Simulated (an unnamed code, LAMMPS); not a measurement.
# Charge trapping in glassy 29TiO2-71Al2O3 (mol %) (137 atoms)

Does an extra electron or hole in glassy 29TiO2-71Al2O3 (mol %) (137 atoms) stay spread out, or do the atoms trap it?

Method: Kohn-Sham DFT, RPBE, PAW (set soft_1), plane waves, in the unnamed code.

### Step 1. Starting point

The cell holds 137 atoms: 9 Ti, 44 Al and 84 O. Its edges and angles: a = 11.468 Å, b = 11.468 Å, c = 11.468 Å, α = 90.0°, β = 90.0°, γ = 90.0°. 137 atoms (9 Ti, 44 Al, 84 O) placed at random at 3.12 g/cm³, melted at 4000 K for 10 ps at fixed volume with the Morse and Coulomb pair potential with partial charges (Pedone, Malavasi, Menziani, Cormack and Segre, J. Phys. Chem. B 110, 11780 (2006)). Quenched from 4000 K to 300 K at 300 K/ps and fixed volume, held 10 ps at zero pressure.

Limits known from the start: The quench rate of 300 K/ps is orders of magnitude faster than experiment, which tends to freeze in extra defects. The network of bonds at the start is that of the classical potential that made the cell, and needn't be the one that DFT or experiment would give. The Brillouin zone is sampled at Γ only, in a cell whose shortest periodic width is 11 Å.

### Step 2. Single point at the start

The forces at the start show how far the geometry lies from a minimum of this functional.

Contents of input.yaml:

```yaml
crystal:
  lattice:
    - [11.46801, 0.0, 0.0]
    - [0.0, 11.46801, 0.0]
    - [0.0, 0.0, 11.46801]
  atoms:
    - { symbol: Ti, position: [0.44636, 0.80996, 0.40423] }
    - { symbol: Ti, position: [0.35196, 0.53261, 0.8367] }
    - { symbol: Ti, position: [0.143, 0.77369, 0.44239] }
    - { symbol: Ti, position: [0.78801, 0.45916, 0.56473] }
    - { symbol: Ti, position: [0.24947, 0.36501, 0.06092] }
    - { symbol: Ti, position: [0.83651, 0.75427, 0.54722] }
    - { symbol: Ti, position: [0.34705, 0.0984, 0.17453] }
    - { symbol: Ti, position: [0.44775, 0.50907, 0.32797] }
    - { symbol: Ti, position: [0.98311, 0.94497, 0.20459] }
    - { symbol: Al, position: [0.41451, 0.63999, 0.07069] }
    - { symbol: Al, position: [0.01426, 0.16218, 0.61508] }
    - { symbol: Al, position: [0.81618, 0.56459, 0.1851] }
    - { symbol: Al, position: [0.93485, 0.52048, 0.78503] }
    - { symbol: Al, position: [0.73841, 0.07176, 0.18183] }
    - { symbol: Al, position: [0.73417, 0.74201, 0.79584] }
    - { symbol: Al, position: [0.14277, 0.73984, 0.92897] }
    - { symbol: Al, position: [0.59961, 0.45911, 0.10892] }
    - { symbol: Al, position: [0.74244, 0.50381, 0.91774] }
    - { symbol: Al, position: [0.19813, 0.56285, 0.2265] }
    - { symbol: Al, position: [0.7387, 0.96358, 0.94877] }
    - { symbol: Al, position: [0.64476, 0.72047, 0.04262] }
    - { symbol: Al, position: [0.61014, 0.12731, 0.61409] }
    - { symbol: Al, position: [0.50971, 0.93407, 0.08453] }
    - { symbol: Al, position: [0.66985, 0.98355, 0.43059] }
    - { symbol: Al, position: [0.39646, 0.80315, 0.9039] }
    - { symbol: Al, position: [0.3561, 0.76019, 0.64492] }
    - { symbol: Al, position: [0.2312, 0.93907, 0.80889] }
    - { symbol: Al, position: [0.49494, 0.31389, 0.47898] }
    - { symbol: Al, position: [0.00164, 0.51459, 0.03935] }
    - { symbol: Al, position: [0.12615, 0.05895, 0.3815] }
    - { symbol: Al, position: [0.41208, 0.1512, 0.74811] }
    - { symbol: Al, position: [0.24703, 0.33651, 0.387] }
    [... 99 atom lines left out ...]
    - { symbol: O, position: [0.42625, 0.66048, 0.91894] }
    - { symbol: O, position: [0.02906, 0.59774, 0.69689] }
    - { symbol: O, position: [0.16991, 0.3705, 0.51624] }
    - { symbol: O, position: [0.59433, 0.77837, 0.75138] }
    - { symbol: O, position: [0.31379, 0.07164, 0.84152] }
    - { symbol: O, position: [0.33488, 0.27405, 0.15356] }
kpoints:
  mp_grid: { grid: [1, 1, 1] }
hamiltonian:
  xc: rpbe
  pseudopotentials: { kind: paw, paw: { folder: soft_1 } }
scf:
  occupations: { method: fixed }
output:
  forces: true
```

Launch:

```bash
dft run input.yaml --threads 4 --pin off --max-ram 8192MiB --backend cpu --events-out ev --progress --plain --runs-dir out
```

Numbers of over 12 decimals in the logs are rounded to 6 here.

The log of the run:

```text
[...]
Pseudopotentials: kind: paw
Pseudopotential: Ti, paw, valence charge 12, recommended cutoff 420 eV (normal), soft_1/Ti.paw
Pseudopotential: Al, paw, valence charge 3, recommended cutoff 420 eV (normal), soft_1/Al.paw
Pseudopotential: O, paw, valence charge 6, recommended cutoff 420 eV (normal), soft_1/O.paw
[...]
Crystal: 137 atoms, lattice volume = 1508.218 Å³
Basis set: ecut = 420 eV, 29423 PW (Γ), exchange–correlation on 160×160×160 points (8 copies of the dense FFT grid, shifted against one another)
Bands: 509, of which v1, the nominal top of the filled ones, is band 372 counted from 1 (371 counted from 0)
Symmetry: 1 space group operations
Space group: P1 (ITA 1), of the structure as read, at distance tolerance 1.1e-4 Å
k-points: 1
[...]
Initial density: superposition of atomic densities (chi_scale 0.1, normalization cell, long waves kept (reshape's long-wave potential 0.81 eV rms))
Initial wavefunctions: pseudopotential atomic-orbital guess
[...]
SCF iter   1: F=—  HF=-94359.337383 eV  |F-HF|=—  |Δ(HF+E_count)|=         —  Δρ=1.23e-1  dr2=3.30e2  ethr=3.10e-3  ⟨swp⟩=4.0  Hψ=1459  notcnv=0  defer=134
preconditioner: auto → Resta (q_TF=auto, 2.425 Å⁻¹)  ε∞=4.0  [insulator: Δε(μ)=0.174 eV  Ē_g=14.229 eV  n_scr=364 (ndim 8)  ℏωp=24.8 eV  f_vac=0.011  ε∞_Penn≈4.0]
SCF iter   2: F=—  HF=-94299.761929 eV  |F-HF|=—  |Δ(HF+E_count)|=    5.96e1  Δρ=5.87e-2  dr2=5.28e1  ethr=3.10e-3  ⟨swp⟩=3.0  Hψ=910  notcnv=0  defer=132
SCF iter   3: F=—  HF=-94289.983361 eV  |F-HF|=—  |Δ(HF+E_count)|=    9.78e0  Δρ=3.22e-2  dr2=1.21e1  ethr=3.10e-3  ⟨swp⟩=2.0  Hψ=870  notcnv=0  defer=111
automatic band count: iteration 3 solves 488 bands in place of 509: the levels show a gap, and the empty bands left out lie too high to hold charge; the band table lists the bands solved (type scf.n_extra_bands for more)
SCF iter   4: F=—  HF=-94289.507049 eV  |F-HF|=—  |Δ(HF+E_count)|=   4.76e-1  Δρ=1.70e-2  dr2=4.70e0  ethr=1.62e-3  ⟨swp⟩=3.0  Hψ=787  notcnv=0  defer=110
SCF iter   5: F=—  HF=-94289.412812 eV  |F-HF|=—  |Δ(HF+E_count)|=   9.42e-2  Δρ=7.17e-3  dr2=7.89e-1  ethr=6.32e-4  ⟨swp⟩=3.0  Hψ=750  notcnv=0  defer=113
[...]
SCF iter  15: F=—  HF=-94289.642025 eV  |F-HF|=—  |Δ(HF+E_count)|=   4.71e-7  Δρ=5.19e-6  dr2=3.89e-7  ethr=3.23e-10  ⟨swp⟩=2.0  Hψ=735  notcnv=0  defer=110
SCF iter  16: F=-94289.642025 eV  HF=-94289.642025 eV  |F-HF|=3.78e-8  |Δ(HF+E_count)|=   1.40e-7  Δρ=2.32e-6  dr2=7.80e-8  ethr=1.34e-11  ⟨swp⟩=4.0  Hψ=1418  notcnv=0
SCF 1 converged in 16 iterations: F = -94289.642025 eV  dr2 = 7.80e-8
[...]
SCF converged after 16 iterations
Free energy (F): -94289.642025 eV
Harris-Foulkes:  -94289.642025 eV  (|F-HF|=3.78e-8)
Internal energy: -94289.642025 eV  (E = F + TS)
E sigma→0 (E₀):  -94289.642025 eV
Fermi energy:    6.180741 eV
--- Per-component energies (eV) ---
[...]
Σ components = -94289.642025   (vs F -94289.642025, Δ=0.00e0)
--- Forces (eV/Å), atoms counted from 1 ---
  atom   1  Ti    -1.64139359    -0.65983758    -0.10544884
  atom   2  Ti    -2.79569003     1.07099154    -1.26941035
  atom   3  Ti     0.56781064     0.16821452    -0.79122473
  atom   4  Ti     0.51763393    -1.14751101    -1.62069005
[...]
atom 137  O      0.31222864     0.79221960     0.11314126
  max |Σ_I F_I| component: 8.67e-5 eV/Å
```

The job ended after 35 s (4 threads of Arm Neoverse V1, shared host; peak memory 2.1 GiB).

The column dr2 measures how far the density is from self-consistency, as an energy; F and HF (Harris–Foulkes) agree once it is small.

The r.m.s. force at the start is 1.1 eV/Å.

### Step 3. Relaxation

The atoms are relaxed in the fixed cell, aiming at the force tolerance of the input.

Contents of input.yaml:

```yaml
crystal:
  lattice:
    - [11.46801, 0.0, 0.0]
    - [0.0, 11.46801, 0.0]
    - [0.0, 0.0, 11.46801]
  atoms:
    [... the 137 atom lines of step 2 ...]
kpoints:
  mp_grid: { grid: [1, 1, 1] }
hamiltonian:
  xc: rpbe
  pseudopotentials: { kind: paw, paw: { folder: soft_1 } }
scf:
  occupations: { method: fixed }
output:
  forces: true
relax:
  f_tol: 0.05
  max_steps: 120
```

The log of the run:

```text
[...]
Crystal: 137 atoms, lattice volume = 1508.218 Å³
Basis set: ecut = 420 eV, 29423 PW (Γ), exchange–correlation on 160×160×160 points (8 copies of the dense FFT grid, shifted against one another)
Bands: 509, of which v1, the nominal top of the filled ones, is band 372 counted from 1 (371 counted from 0)
Symmetry: 1 space group operations
[...]
k-points: 1
[...]
SCF iter   1: F=—  HF=-94359.337383 eV  |F-HF|=—  |Δ(HF+E_count)|=         —  Δρ=1.23e-1  dr2=3.30e2  ethr=3.10e-3  ⟨swp⟩=4.0  Hψ=1459  notcnv=0  defer=134
[...]
SCF iter   5: F=—  HF=-94289.412826 eV  |F-HF|=—  |Δ(HF+E_count)|=   9.42e-2  Δρ=7.17e-3  dr2=7.89e-1  ethr=6.32e-4  ⟨swp⟩=3.0  Hψ=750  notcnv=0  defer=113
[...]
SCF iter  11: F=—  HF=-94289.641952 eV  |F-HF|=—  |Δ(HF+E_count)|=   3.45e-4  Δρ=6.77e-5  dr2=7.45e-5  ethr=5.90e-8  ⟨swp⟩=2.0  Hψ=722  notcnv=0  defer=114
SCF iter  12: F=-94289.642007 eV  HF=-94289.642011 eV  |F-HF|=3.69e-6  |Δ(HF+E_count)|=   5.92e-5  Δρ=4.15e-5  dr2=2.78e-5  ethr=8.40e-9  ⟨swp⟩=4.0  Hψ=1254  notcnv=0
SCF 1 converged in 12 iterations: F = -94289.642007 eV  dr2 = 2.78e-5
[...]
relax step   1: F+E_penalty+E_count = -94289.64200716 eV  Δ(F+E_penalty+E_count) = +0.000e0 eV  max|allowed force component| = 5.414e0 eV/Å  Δτ_max = 0.0000 Å  (12 SCF iters, dr2 threshold 6.25e-5 eV, accepted)
[... from here on, the SCF cycles and remarks between the steps are left out ...]
relax step   2: F+E_penalty+E_count = -94295.63645622 eV  Δ(F+E_penalty+E_count) = -5.994e0 eV  max|allowed force component| = 2.471e0 eV/Å  Δτ_max = 0.1401 Å  (8 SCF iters, dr2 threshold 1.00e-4 eV, accepted)
relax step   3: F+E_penalty+E_count = -94299.11516143 eV  Δ(F+E_penalty+E_count) = -3.479e0 eV  max|allowed force component| = 1.173e0 eV/Å  Δτ_max = 0.2000 Å  (9 SCF iters, dr2 threshold 1.00e-4 eV, accepted)
relax step   4: F+E_penalty+E_count = -94300.39908507 eV  Δ(F+E_penalty+E_count) = -1.284e0 eV  max|allowed force component| = 7.373e-1 eV/Å  Δτ_max = 0.1999 Å  (9 SCF iters, dr2 threshold 1.00e-4 eV, accepted)
relax step   5: F+E_penalty+E_count = -94300.87574788 eV  Δ(F+E_penalty+E_count) = -4.767e-1 eV  max|allowed force component| = 2.358e-1 eV/Å  Δτ_max = 0.2000 Å  (8 SCF iters, dr2 threshold 1.00e-4 eV, accepted)
relax step   6: F+E_penalty+E_count = -94301.12785047 eV  Δ(F+E_penalty+E_count) = -2.521e-1 eV  max|allowed force component| = 6.065e-1 eV/Å  Δτ_max = 0.2000 Å  (9 SCF iters, dr2 threshold 5.68e-6 eV, accepted)
relax step   7: F+E_penalty+E_count = -94301.20434976 eV  Δ(F+E_penalty+E_count) = -7.650e-2 eV  max|allowed force component| = 3.044e-1 eV/Å  Δτ_max = 0.1100 Å  (7 SCF iters, dr2 threshold 3.76e-5 eV, accepted)
relax step   8: F+E_penalty+E_count = -94301.33498795 eV  Δ(F+E_penalty+E_count) = -1.306e-1 eV  max|allowed force component| = 2.216e-1 eV/Å  Δτ_max = 0.1549 Å  (7 SCF iters, dr2 threshold 2.34e-5 eV, accepted)
relax step   9: F+E_penalty+E_count = -94301.41224838 eV  Δ(F+E_penalty+E_count) = -7.726e-2 eV  max|allowed force component| = 4.135e-1 eV/Å  Δτ_max = 0.1950 Å  (8 SCF iters, dr2 threshold 1.24e-5 eV, accepted)
relax step  10: F+E_penalty+E_count = -94301.48923237 eV  Δ(F+E_penalty+E_count) = -7.698e-2 eV  max|allowed force component| = 4.605e-1 eV/Å  Δτ_max = 0.2000 Å  (7 SCF iters, dr2 threshold 9.06e-5 eV, accepted)
relax step  11: F+E_penalty+E_count = -94301.51817014 eV  Δ(F+E_penalty+E_count) = -2.894e-2 eV  max|allowed force component| = 1.704e-1 eV/Å  Δτ_max = 0.2000 Å  (8 SCF iters, dr2 threshold 1.00e-4 eV, accepted)
relax step  12: F+E_penalty+E_count = -94301.54039603 eV  Δ(F+E_penalty+E_count) = -2.223e-2 eV  max|allowed force component| = 1.519e-1 eV/Å  Δτ_max = 0.0924 Å  (8 SCF iters, dr2 threshold 3.97e-6 eV, accepted)
relax step  13: F+E_penalty+E_count = -94301.55399233 eV  Δ(F+E_penalty+E_count) = -1.360e-2 eV  max|allowed force component| = 5.958e-2 eV/Å  Δτ_max = 0.0863 Å  (8 SCF iters, dr2 threshold 3.16e-6 eV, accepted)
relax step  14: F+E_penalty+E_count = -94301.55277621 eV  Δ(F+E_penalty+E_count) = +1.216e-3 eV  max|allowed force component| = 6.804e-2 eV/Å  Δτ_max = 0.0411 Å  (10 SCF iters, rejected (line search))
relax step  15: F+E_penalty+E_count = -94301.55589598 eV  Δ(F+E_penalty+E_count) = -1.904e-3 eV  max|allowed force component| = 2.794e-2 eV/Å  Δτ_max = 0.0155 Å  (9 SCF iters, accepted)
SCF converged after 9 iterations
Free energy (F): -94301.555896 eV
[...]
Internal energy: -94301.555896 eV  (E = F + TS)
E sigma→0 (E₀):  -94301.555896 eV
Fermi energy:    5.684072 eV
[...]
Σ components = -94301.555896   (vs F -94301.555896, Δ=0.00e0)
--- Forces (eV/Å), atoms counted from 1 ---
  atom   1  Ti     0.00502074    -0.01124330     0.01171706
  atom   2  Ti    -0.00020997     0.00059305    -0.00143461
  atom   3  Ti    -0.00444214    -0.00196311     0.01000375
  atom   4  Ti     0.00012654     0.00265046     0.01439499
[...]
atom 137  O     -0.01434234    -0.00018959    -0.00712238
  max |Σ_I F_I| component: 1.42e-4 eV/Å
--- Relaxed structure (15 steps of the walk, 14 accepted, 0 SCFs on fresh bases) ---
  F+E_penalty+E_count = -94301.55589598 eV   max|allowed force component| = 2.794e-2 eV/Å
  atoms:
    - { symbol: Ti, position: [0.441454, 0.801077, 0.385722] }
    - { symbol: Ti, position: [0.342567, 0.524038, 0.825458] }
    - { symbol: Ti, position: [0.147317, 0.770033, 0.432849] }
    - { symbol: Ti, position: [0.794926, 0.426304, 0.556829] }
[...]
- { symbol: O, position: [0.370290, 0.291376, 0.158283] }
```

Run time: 4.7 min. Hardware: 4 threads; peak memory 2.1 GiB; 18 min of CPU time.

The relaxation converged after 15 steps, 11.9 eV below its start, with a largest force component of 0.028 eV/Å.

(Part 1 of 4 ends here.)

[Logs are printed without paths, hosts, clocks, repeated set-up lines and the standing remarks that a program may print on its own settings, such as how far it seeks lower states.]

[Hosts, paths, dates, database ids (printed as entryN), source tags and the programs' standing remarks are cut or masked in the printed files.]
